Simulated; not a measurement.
**SiO2 (P3_121): Si_i (8-fold void), q = +3**

Aim: the structure, spin and electronic states of Si_i (8-fold void) in SiO2 (P3_121) with charge +3. The model is a cell of 72 host atoms with 1 Si put in.

Main program and level: unnamed code; plane-wave PAW DFT, r2SCAN; relaxation and single points of a defect supercell at fixed charge in a uniform background.

## Step 1: The structure

The cell holds 73 atoms: 25 Si and 48 O. Its edges and angles: a = 9.842 Å, b = 9.842 Å, c = 10.833 Å, α = 90.0°, β = 90.0°, γ = 120.0°. It derives from SiO2 (space group P3_121). Nearest the centre at fractional (1.000, 0.173, 0.083): Si73 at 0.00 Å, O54 at 2.26 Å, O6 at 2.26 Å, O59 at 2.27 Å, O7 at 2.27 Å, O13 at 2.39 Å, O44 at 2.39 Å, Si1 at 2.47 Å. The cell carries charge +3.

Known beforehand: the electronic dielectric constant, (2.49, 2.49, 2.52), and the static one, (4.64, 4.64, 4.86), computed on the host (DFPT, PBEsol, on the r2SCAN cell), and a cell off the functional's own equilibrium shifts the ionic part.

The cell's shortest repeat is 9.8 Å.

The total moment is held at 1 μB.

## Step 2: Geometry, r2SCAN

Random displacements of about 0.05 Å break the site symmetry at the start, so that the relaxation can reach a distorted minimum if there is one. Forces are taken at one point at (¼, ¼, ¼). The cell holds 3 electrons fewer than the neutral one, with a uniform background that keeps it neutral on the whole. The electron count is odd, so at least one spin is unpaired; this run locks the moment at 1 μB.

Input file qp3_M1.relax/input.yaml:

```yaml
crystal:
  lattice:
    - [9.84220413, 0.0, 0.0]
    - [-4.92110207, 8.52359881, 0.0]
    - [0.0, 0.0, 10.83306953]
  atoms:
    - { symbol: Si, position: [0.26551436, 0.26551436, 0.0] }
    - { symbol: Si, position: [0.0, 0.23448564, 0.33333333] }
    - { symbol: Si, position: [0.23448564, 0.0, 0.16666667] }
    - { symbol: O, position: [0.13451903, 0.2066065, 0.39229212] }
    - { symbol: O, position: [0.2933935, 0.42791253, 0.05895878] }
    - { symbol: O, position: [0.07208747, 0.36548097, 0.22562545] }
    - { symbol: O, position: [0.2066065, 0.13451903, 0.10770788] }
    - { symbol: O, position: [0.36548097, 0.07208747, 0.27437455] }
    - { symbol: O, position: [0.42791253, 0.2933935, 0.44104122] }
    - { symbol: Si, position: [0.26551436, 0.26551436, 0.5] }
    - { symbol: Si, position: [0.0, 0.23448564, 0.83333333] }
    - { symbol: Si, position: [0.23448564, 0.0, 0.66666667] }
    - { symbol: O, position: [0.13451903, 0.2066065, 0.89229212] }
    - { symbol: O, position: [0.2933935, 0.42791253, 0.55895878] }
    - { symbol: O, position: [0.07208747, 0.36548097, 0.72562545] }
    - { symbol: O, position: [0.2066065, 0.13451903, 0.60770788] }
    - { symbol: O, position: [0.36548097, 0.07208747, 0.77437455] }
    - { symbol: O, position: [0.42791253, 0.2933935, 0.94104122] }
    - { symbol: Si, position: [0.26551436, 0.76551436, 0.0] }
    - { symbol: Si, position: [0.0, 0.73448564, 0.33333333] }
    - { symbol: Si, position: [0.23448564, 0.5, 0.16666667] }
    - { symbol: O, position: [0.13451903, 0.7066065, 0.39229212] }
    - { symbol: O, position: [0.2933935, 0.92791253, 0.05895878] }
    - { symbol: O, position: [0.07208747, 0.86548097, 0.22562545] }
    - { symbol: O, position: [0.2066065, 0.63451903, 0.10770788] }
    - { symbol: O, position: [0.36548097, 0.57208747, 0.27437455] }
    - { symbol: O, position: [0.42791253, 0.7933935, 0.44104122] }
    - { symbol: Si, position: [0.26551436, 0.76551436, 0.5] }
    - { symbol: Si, position: [0.0, 0.73448564, 0.83333333] }
    - { symbol: Si, position: [0.23448564, 0.5, 0.66666667] }
    - { symbol: O, position: [0.13451903, 0.7066065, 0.89229212] }
    - { symbol: O, position: [0.2933935, 0.92791253, 0.55895878] }
    - { symbol: O, position: [0.07208747, 0.86548097, 0.72562545] }
    - { symbol: O, position: [0.2066065, 0.63451903, 0.60770788] }
    - { symbol: O, position: [0.36548097, 0.57208747, 0.77437455] }
    - { symbol: O, position: [0.42791253, 0.7933935, 0.94104122] }
    - { symbol: Si, position: [0.76551436, 0.26551436, 0.0] }
    - { symbol: Si, position: [0.5, 0.23448564, 0.33333333] }
    - { symbol: Si, position: [0.73448564, 0.0, 0.16666667] }
    - { symbol: O, position: [0.63451903, 0.2066065, 0.39229212] }
    - { symbol: O, position: [0.7933935, 0.42791253, 0.05895878] }
    - { symbol: O, position: [0.57208747, 0.36548097, 0.22562545] }
    - { symbol: O, position: [0.7066065, 0.13451903, 0.10770788] }
    - { symbol: O, position: [0.86548097, 0.07208747, 0.27437455] }
    - { symbol: O, position: [0.92791253, 0.2933935, 0.44104122] }
    - { symbol: Si, position: [0.76551436, 0.26551436, 0.5] }
    - { symbol: Si, position: [0.5, 0.23448564, 0.83333333] }
    - { symbol: Si, position: [0.73448564, 0.0, 0.66666667] }
    - { symbol: O, position: [0.63451903, 0.2066065, 0.89229212] }
    - { symbol: O, position: [0.7933935, 0.42791253, 0.55895878] }
    - { symbol: O, position: [0.57208747, 0.36548097, 0.72562545] }
    - { symbol: O, position: [0.7066065, 0.13451903, 0.60770788] }
    - { symbol: O, position: [0.86548097, 0.07208747, 0.77437455] }
    - { symbol: O, position: [0.92791253, 0.2933935, 0.94104122] }
    - { symbol: Si, position: [0.76551436, 0.76551436, 0.0] }
    - { symbol: Si, position: [0.5, 0.73448564, 0.33333333] }
    - { symbol: Si, position: [0.73448564, 0.5, 0.16666667] }
    - { symbol: O, position: [0.63451903, 0.7066065, 0.39229212] }
    - { symbol: O, position: [0.7933935, 0.92791253, 0.05895878] }
    - { symbol: O, position: [0.57208747, 0.86548097, 0.22562545] }
    - { symbol: O, position: [0.7066065, 0.63451903, 0.10770788] }
    - { symbol: O, position: [0.86548097, 0.57208747, 0.27437455] }
    - { symbol: O, position: [0.92791253, 0.7933935, 0.44104122] }
    - { symbol: Si, position: [0.76551436, 0.76551436, 0.5] }
    - { symbol: Si, position: [0.5, 0.73448564, 0.83333333] }
    - { symbol: Si, position: [0.73448564, 0.5, 0.66666667] }
    - { symbol: O, position: [0.63451903, 0.7066065, 0.89229212] }
    - { symbol: O, position: [0.7933935, 0.92791253, 0.55895878] }
    - { symbol: O, position: [0.57208747, 0.86548097, 0.72562545] }
    - { symbol: O, position: [0.7066065, 0.63451903, 0.60770788] }
    - { symbol: O, position: [0.86548097, 0.57208747, 0.77437455] }
    - { symbol: O, position: [0.92791253, 0.7933935, 0.94104122] }
    - { symbol: Si, position: [1.0, 0.173454, 0.083333] }
  host:
    repeats: [2, 2, 2]
    atoms:
      - { symbol: Si, position: [0.53102872, 0.53102872, 0.0] }
      - { symbol: Si, position: [0.0, 0.46897128, 0.66666667] }
      # ... 7 more atoms of the perfect host
total_charge: 3
basis:
  ecutwfc: 500
  xc_grid: 2
hamiltonian:
  xc: r2scan
  pseudopotentials: { kind: paw, paw: { folder: soft_1 } }
kpoints:
  mp_grid: { grid: [1, 1, 1], shift: [0.25, 0.25, 0.25] }
magnetization:
  spin_polarized: true
  initial_magnetization: 1
  spin_locking: { lock_magnetization: hard }
scf:
  occupations: { method: fixed }
  max_iter: 80
output:
  forces: true
  charged_corrections:
    epsilon: [2.49, 2.49, 2.52]
    static_epsilon: [4.64, 4.64, 4.86]
    defect_position: [1.0, 0.173454, 0.083333]
relax:
  f_tol: 0.02
  max_steps: 80
  random_displacement: { amplitude: 0.05, seed: 8028 }
checkpoint:
  write: "../qp3_M1.relax.run"
  compress: false
  write_wavefunctions: true
  write_every: 100000
```

Launch:

```sh
$ dft run input.yaml --threads 8 --pin off --max-ram 22609MiB --backend cpu --events-out ev --progress --plain --runs-dir out
```

Numbers of over 12 decimals in the logs are rounded to 6 here.

The program printed:

```text
[... repeated set-up lines and file paths are left out, and long positions are rounded to six places ...]
Warning: This run holds its total moment fixed (magnetization.spin_locking.lock_magnetization: hard) and mixes its density by anderson or broyden (scf.mixing.algorithm, typed or taken by auto). [...]
Engine: dft, aarch64-unknown-linux-gnu
Pseudopotentials: kind: paw
Pseudopotential: Si, paw, valence charge 4, recommended cutoff 500 eV (meta_gga), soft_1/Si.paw
Pseudopotential: O, paw, valence charge 6, recommended cutoff 500 eV (meta_gga), soft_1/O.paw
Functional definition: r2SCAN
  parameter k0 = 0.174
  parameter k1 = 0.065
  parameter a1 = 4.9479
  exchange = r2scan_x(k0 = k0, k1 = k1, a1 = a1)
  correlation = r2scan_c
Crystal: 73 atoms, lattice volume = 908.797 Å³
Basis set: ecut = 500 eV, 23025 PW (Γ), exchange–correlation on 144×144×160 points (8 copies of the dense FFT grid, shifted against one another)
Bands: 266, of which v1, the nominal top of the filled ones, is band 193 counted from 1 (192 counted from 0)
Symmetry: 1 space group operations
k-points: 1
Non-local potential: Si, projectors of the file, l = 0: 2, l = 1: 2, l = 2: 1
Non-local potential: O, projectors of the file, l = 0: 2, l = 1: 2, l = 2: 1
PAW form: soft (Blöchl's): semilocal exchange-correlation on the pseudo side does not see the compensation charge
PAW frozen core: Si, regenerated for the run's functional (the file was generated under x = pbe(κ = 0.804, μ = 0.219515), c = pbe(β = 0.066725))
PAW frozen core: O, regenerated for the run's functional (the file was generated under x = pbe(κ = 0.804, μ = 0.219515), c = pbe(β = 0.066725))
PAW one-centre angular grid: Si, 302 points (default); XC on 160 Gauss nodes
PAW one-centre angular grid: O, 302 points (default); XC on 160 Gauss nodes
Initial density: superposition of atomic densities (chi_scale 0.1, normalization cell, long waves kept (reshape's long-wave potential 0.31 eV rms))
Starting moments: Σ|m| = 1 μB on 73 of 73 sites
Initial wavefunctions: pseudopotential atomic-orbital guess
Functional: x = r2scan, c = r2scan; τ floored in thin density (d = 2e-4 eV/Å³)
SCF iter   1: F=—  HF=-43405.716521 eV  |F-HF|=—  |Δ(HF+E_count)|=         —  Δρ=7.26e-2 (↑7.19e-2 ↓7.26e-2)  dr2=1.77e2  dr2_τ=4.47e0  dr2_m=1.21e-1  M=1.000 μB ∫|m|=1.045 μB  β_m=1.20  ethr=3.10e-3  ⟨swp⟩=5.0  Hψ=1740  notcnv=0  defer=140
preconditioner: auto → Resta (q_TF=auto, 2.364 Å⁻¹)  ε∞=2.6  [insulator: Δε(μ)=1.795 eV  Ē_g=19.185 eV  n_scr=212 (ndim 8)  ℏωp=24.2 eV  f_vac=0.004  ε∞_Penn≈2.6]
spin=Collinear: Resta preconditioning applied to the charge; magnetization (m = ρ↑ − ρ↓) channel mixes plain (no charge-response kernel on spin).
SCF iter   2: F=—  HF=-43367.990544 eV  |F-HF|=—  |Δ(HF+E_count)|=    3.77e1  Δρ=3.44e-2 (↑3.44e-2 ↓3.38e-2)  dr2=4.28e1  dr2_τ=5.00e-1  dr2_m=4.34e-3  M=1.000 μB ∫|m|=1.305 μB  β_m=1.20  ethr=3.10e-3  ⟨swp⟩=3.5  Hψ=947  notcnv=0  defer=142  κ⁻¹=1.0e0(r=1)
SCF iter   3: F=—  HF=-43364.807955 eV  |F-HF|=—  |Δ(HF+E_count)|=    3.18e0  Δρ=2.17e-2 (↑1.71e-2 ↓2.17e-2)  dr2=8.23e0  dr2_τ=1.42e-1  dr2_m=3.96e-1  M=1.000 μB ∫|m|=1.445 μB  β_m=1.20  ethr=3.10e-3  ⟨swp⟩=3.0  Hψ=1121  notcnv=0  defer=142  κ⁻¹=8.4e-2(r=2)
SCF iter   4: F=—  HF=-43364.957296 eV  |F-HF|=—  |Δ(HF+E_count)|=   1.49e-1  Δρ=1.55e-2 (↑1.38e-2 ↓1.55e-2)  dr2=4.38e0  dr2_τ=8.46e-2  dr2_m=1.73e-1  M=1.000 μB ∫|m|=1.288 μB  β_m=1.20  ethr=2.14e-3  ⟨swp⟩=3.0  Hψ=580  notcnv=0  defer=142  κ⁻¹=3.6e-2(r=3)
SCF iter   5: F=—  HF=-43365.078600 eV  |F-HF|=—  |Δ(HF+E_count)|=   1.21e-1  Δρ=9.95e-3 (↑9.75e-3 ↓9.95e-3)  dr2=2.12e0  dr2_τ=3.48e-2  dr2_m=1.54e-2  M=1.000 μB ∫|m|=1.223 μB  β_m=1.20  ethr=1.14e-3  ⟨swp⟩=2.5  Hψ=705  notcnv=0  defer=143  κ⁻¹=9.3e-3(r=4)
SCF iter   6: F=—  HF=-43365.350228 eV  |F-HF|=—  |Δ(HF+E_count)|=   2.72e-1  Δρ=1.23e-2 (↑3.89e-3 ↓1.23e-2)  dr2=2.20e0  dr2_τ=4.29e-2  dr2_m=3.01e-1  M=1.000 μB ∫|m|=1.298 μB  β_m=1.20  ethr=5.49e-4  ⟨swp⟩=3.0  Hψ=649  notcnv=0  defer=143  κ⁻¹=5.5e-3(r=5)
SCF iter   7: F=—  HF=-43365.333750 eV  |F-HF|=—  |Δ(HF+E_count)|=   1.65e-2  Δρ=6.76e-3 (↑1.87e-3 ↓6.76e-3)  dr2=1.17e0  dr2_τ=1.02e-2  dr2_m=7.92e-2  M=1.000 μB ∫|m|=1.242 μB  β_m=1.20  ethr=5.49e-4  ⟨swp⟩=1.5  Hψ=550  notcnv=0  defer=143  κ⁻¹=2.3e-3(r=6)
SCF iter   8: F=—  HF=-43365.299941 eV  |F-HF|=—  |Δ(HF+E_count)|=   3.38e-2  Δρ=2.71e-3 (↑1.84e-3 ↓2.71e-3)  dr2=1.52e-1  dr2_τ=2.32e-3  dr2_m=7.54e-3  M=1.000 μB ∫|m|=1.165 μB  β_m=1.20  ethr=3.05e-4  ⟨swp⟩=2.5  Hψ=398  notcnv=0  defer=143  κ⁻¹=7.5e-4(r=7)
SCF iter   9: F=—  HF=-43365.333616 eV  |F-HF|=—  |Δ(HF+E_count)|=   3.37e-2  Δρ=5.14e-3 (↑1.01e-3 ↓5.14e-3)  dr2=4.09e-1  dr2_τ=6.60e-3  dr2_m=5.35e-2  M=1.000 μB ∫|m|=1.192 μB  β_m=1.20  ethr=3.94e-5  ⟨swp⟩=3.0  Hψ=767  notcnv=0  defer=143  κ⁻¹=7.2e-4(r=8)
SCF iter  10: F=—  HF=-43365.326000 eV  |F-HF|=—  |Δ(HF+E_count)|=   7.62e-3  Δρ=2.64e-3 (↑7.79e-4 ↓2.64e-3)  dr2=1.06e-1  dr2_τ=1.86e-3  dr2_m=1.33e-2  M=1.000 μB ∫|m|=1.171 μB  β_m=1.20  ethr=3.94e-5  ⟨swp⟩=1.5  Hψ=394  notcnv=0  defer=143  κ⁻¹=7.5e-4(r=8)
[...]
relax step  18: F+E_penalty+E_count = -43372.34027271 eV  Δ(F+E_penalty+E_count) = -2.181e-4 eV  max|allowed force component| = 2.618e-2 eV/Å  Δτ_max = 0.0018 Å  (6 SCF iters, dr2 threshold 4.32e-7 eV, accepted)
[...]
relax step  19: F+E_penalty+E_count = -43372.34047222 eV  Δ(F+E_penalty+E_count) = -1.995e-4 eV  max|allowed force component| = 1.436e-2 eV/Å  Δτ_max = 0.0034 Å  (7 SCF iters, accepted)
NSCF: frozen V_eff on 1 k-points
the band table was solved once a step of the walk had ended and its energy, with any forces and stress, was formed, with the checks that follow a solve (2964 applications of the Hamiltonian). They found nothing against the state; [...]
iter 1 solved again at ethr=5.62e-12 eV; its pass at ethr=3.10e-3 eV (dr2=2.16e-8 eV) is discarded
SCF iter   1: F=—  HF=-43372.340472 eV  |F-HF|=—  |Δ(HF+E_count)|=         —  Δρ=9.54e-7 (↑9.54e-7 ↓9.42e-7)  dr2=2.17e-8  dr2_τ=5.63e-10  dr2_m=2.71e-10  M=1.000 μB ∫|m|=1.086 μB  β_m=1.20  ethr=5.62e-12  ⟨swp⟩=1.0  Hψ=1476  notcnv=0
SCF iter   2: F=-43372.340472 eV  HF=-43372.340472 eV  |F-HF|=1.67e-8  |Δ(HF+E_count)|=   1.34e-8  Δρ=7.03e-7 (↑6.97e-7 ↓7.03e-7)  dr2=1.33e-8  dr2_τ=2.65e-10  dr2_m=1.45e-11  M=1.000 μB ∫|m|=1.086 μB  ethr=5.62e-12  ⟨swp⟩=2.5  Hψ=926  notcnv=0
SCF 20 converged in 2 iterations: F = -43372.340472 eV  dr2 = 1.33e-8
NSCF: frozen V_eff on 1 k-points
the band table was solved once a step of the walk had ended and its energy, with any forces and stress, was formed, with the checks that follow a solve (1870 applications of the Hamiltonian). They found nothing against the state; [...]
SCF converged after 2 iterations
Stability not checked: this state was not tested for a lower state beside it, because the mixer in use, unlike msr1, does not test its closes by its own steps (another_mixer; see scf.mixing.algorithm and scf.lower_state_search)
Magnetization: 1.0000 μB (193.0000 up, 192.0000 down)
Absolute magnetization: 1.0866 μB (∫|ρ↑−ρ↓|, with the PAW one-centre terms)
Spin contamination: 0.0038 ħ² per cell (⟨S²⟩ above its minimum at these occupations)
Per-site moments (μB) at R_I (Å): [(-0.000583882, 0.652538), (0.000202385, 0.642872), (0.00052927, 0.660482), [... 70 left out ...]
Free energy (F): -43372.340472 eV
Harris-Foulkes:  -43372.340472 eV  (|F-HF|=1.67e-8)
Internal energy: -43372.340472 eV  (E = F + TS)
E sigma→0 (E₀):  -43372.340472 eV
Fermi energy:    3.720691 (↑ 3.720691, ↓ 2.537781) eV
--- Per-component energies (eV) ---
  E_band       = -1889.394932
  E_kinetic    = 9398.491322
  E_local      = -23412.565571  (includes V_loc(G=0)·N_el)
  E_nonlocal   = 3000.689215
  E_hartree    = 8616.818587
  E_xc         = -4746.309595
  E_vxc        = -6234.760353  (∫ρ·V_xc dr)
  E_paw        = -20916.098485  (= ΣΔE_a)
  E_vpaw       = -2263.836673  (= ΣTr[D̂ρ^β])
  E_aug_tail   = 0.013588  (compensation charges beyond the density's cutoff)
  E_vtau       = 388.936919  (kinetic-family band-sum trace: ∫τ·v_τ [+ j·A + Jᵃ·Aᵃ] dr)
  E_ewald      = -15309.935532
  E_core_change = -3.444001  (= ΣΔE_core)
  E_smearing   = -0.000000  (= −TS)
  E_closure    = 0.000000  (closes the sum)
  E_deformation_potential = 36.380968  (in the stress; not in F)
  Σ components = -43372.340472   (vs F -43372.340472, Δ=0.00e0)
--- Forces (eV/Å), atoms counted from 1 ---
  atom   1  Si    -0.00282178     0.00694858     0.00259831
  atom   2  Si    -0.00435163     0.00112399    -0.00006541
  [... 2 atoms left out ...]
  atom   5  O      0.00274812     0.00164873     0.00318836
  atom   6  O     -0.00442500    -0.01029716     0.01211822
  atom   7  O      0.00567331    -0.00230094    -0.00118976
  [... 5 atoms left out ...]
  atom  13  O     -0.00453588    -0.00998290     0.01436851
  [... 25 atoms left out ...]
  atom  39  Si    -0.00664199     0.00218696     0.00362001
  [... 4 atoms left out ...]
  atom  44  O      0.00559467     0.00035891    -0.00151918
  [... 9 atoms left out ...]
  atom  54  O     -0.00037735    -0.00397651     0.00310630
  [... 4 atoms left out ...]
  atom  59  O     -0.00391618     0.00580933     0.00340980
  [... 13 atoms left out ...]
  atom  73  Si     0.00090343     0.00505556    -0.00813977
  max |Σ_I F_I| component: 1.63e-3 eV/Å
--- Charged-cell corrections in eV (Makov–Payne, q = +3.000 e, ε = [4.640, 4.640, 4.860]) ---
  F (periodic)     = -43372.340472  (uncorrected; the corrections below are reported, never added to it)
  E_corr1          = +4.031771  (monopole, q²α_M/2ε̄L, of the cell on which ε is isotropic)
  F Makov-Payne    = -43368.308702  (F + E_corr1; no measured alignment; for a localised charge, not one spread in a band: unchecked)
  no potential alignment in this run, which stands beside a crystal: run the host's input off dft write-host-input, and read the two finished runs by dft place-levels (neither reads a slab, a wire or a sheet, whose cell leaves a vacuum)
--- Band table (eV) ---
  k-point 0 ↑: bands = ["-20.1066", "-18.9582", "-18.7789", "-17.9978", [... 258 left out ...] "15.0176", "15.0538", "15.1477", "15.2112"]
  k-point 0 ↓: bands = ["-20.0362", "-18.8764", "-18.7167", "-17.9385", [... 258 left out ...] "15.0425", "15.0678", "15.1590", "15.2255"]
--- Relaxed structure (19 steps of the walk, 18 accepted, 0 SCFs on fresh bases) ---
  F+E_penalty+E_count = -43372.34047222 eV   max|allowed force component| = 1.436e-2 eV/Å
  atoms:
    - { symbol: Si, position: [0.300477, 0.272833, -0.005964] }
    - { symbol: Si, position: [-0.005376, 0.237156, 0.331834] }
    [... 2 atoms left out ...]
    - { symbol: O, position: [0.329768, 0.435815, 0.054060] }
    - { symbol: O, position: [0.085359, 0.329241, 0.195542] }
    - { symbol: O, position: [0.227261, 0.140743, 0.103400] }
    [... 5 atoms left out ...]
    - { symbol: O, position: [0.151669, 0.215014, 0.898085] }
    [... 25 atoms left out ...]
    - { symbol: Si, position: [0.684744, -0.028798, 0.159735] }
    [... 4 atoms left out ...]
    - { symbol: O, position: [0.866442, 0.091893, 0.232004] }
    [... 9 atoms left out ...]
    - { symbol: O, position: [0.918895, 0.236931, 0.981137] }
    [... 4 atoms left out ...]
    - { symbol: O, position: [0.777462, 0.921440, 0.059524] }
    [... 13 atoms left out ...]
    - { symbol: Si, position: [0.985088, 0.153640, 0.096328] }
```

It took 14 min on 8 threads of Arm Neoverse V2, shared host; peak memory 3.7 GiB.

Relaxation path:

| step | energy less that of the first step (eV) | largest force component (eV/Å) |
| --- | --- | --- |
| 1 | 0.0000 | 5.3862 |
| 2 | -2.6288 | 3.8817 |
| 3 | -5.2007 | 1.5135 |
| 4 | -6.0515 | 0.9881 |
| 5 | -6.3517 | 0.4894 |
| 6 | -6.6390 | 0.6653 |
| 7 | -6.7304 | 0.3230 |
| 8 | -6.8247 | 0.8045 |
| 9 | -6.9194 | 0.3419 |
| 10 | -6.9194 | 0.7124 |
| 11 | -6.9872 | 0.2347 |
| 12 | -7.0011 | 0.1578 |
| 13 | -7.0053 | 0.0722 |
| 14 | -7.0047 | 0.1223 |
| 15 | -7.0072 | 0.0259 |
| 16 | -7.0075 | 0.0859 |
| 17 | -7.0081 | 0.0422 |
| 18 | -7.0083 | 0.0262 |
| 19 | -7.0085 | 0.0144 |

Relaxation step 14 was tried and not accepted.

The atoms that moved most (Å, from the sites as typed, ahead of the random displacement, the mean shift of all atoms taken out):

| atom | dx | dy | dz | length |
| --- | --- | --- | --- | --- |
| O54 | 0.191 | -0.478 | 0.433 | 0.673 |
| O6 | 0.310 | -0.306 | -0.327 | 0.545 |
| O44 | -0.087 | 0.172 | -0.460 | 0.498 |
| O43 | -0.357 | -0.273 | -0.073 | 0.455 |
| O45 | -0.219 | 0.157 | -0.350 | 0.441 |
| O15 | -0.136 | 0.190 | 0.366 | 0.435 |
| Si39 | -0.346 | -0.243 | -0.076 | 0.430 |
| O14 | -0.365 | -0.115 | 0.061 | 0.388 |

The largest force component ends at 0.0144 eV/Å, within the tolerance of 0.02 eV/Å. The energy fell by 7.01 eV, counted from the randomly displaced start.

Neighbours of Si73 at the end:

| atom | distance (Å) |
| --- | --- |
| O44 | 1.784 |
| O54 | 1.785 |
| O6 | 1.847 |
| O59 | 2.211 |
| O7 | 2.451 |
| O13 | 2.584 |
| Si2 | 2.668 |
| Si39 | 2.670 |

Among the atoms that came to bonding distance: O44–Si73 1.78 Å (from 2.39); O54–Si73 1.79 Å (from 2.26).

(Part 1 of 2 ends here.)

[Logs are printed without paths, hosts, clocks, repeated set-up lines and the standing remarks that a program may print on its own settings, such as how far it seeks lower states.]

[Hosts, paths, dates, database ids (printed as entryN), source tags and the programs' standing remarks are cut or masked in the printed files.]

[A defect's name tells the site on which it was built; relaxed atoms can leave that site.]

[For some hosts the program warned that the k-mesh of the response run may be too coarse for force constants and the static dielectric constant; such warnings are not shown here.]
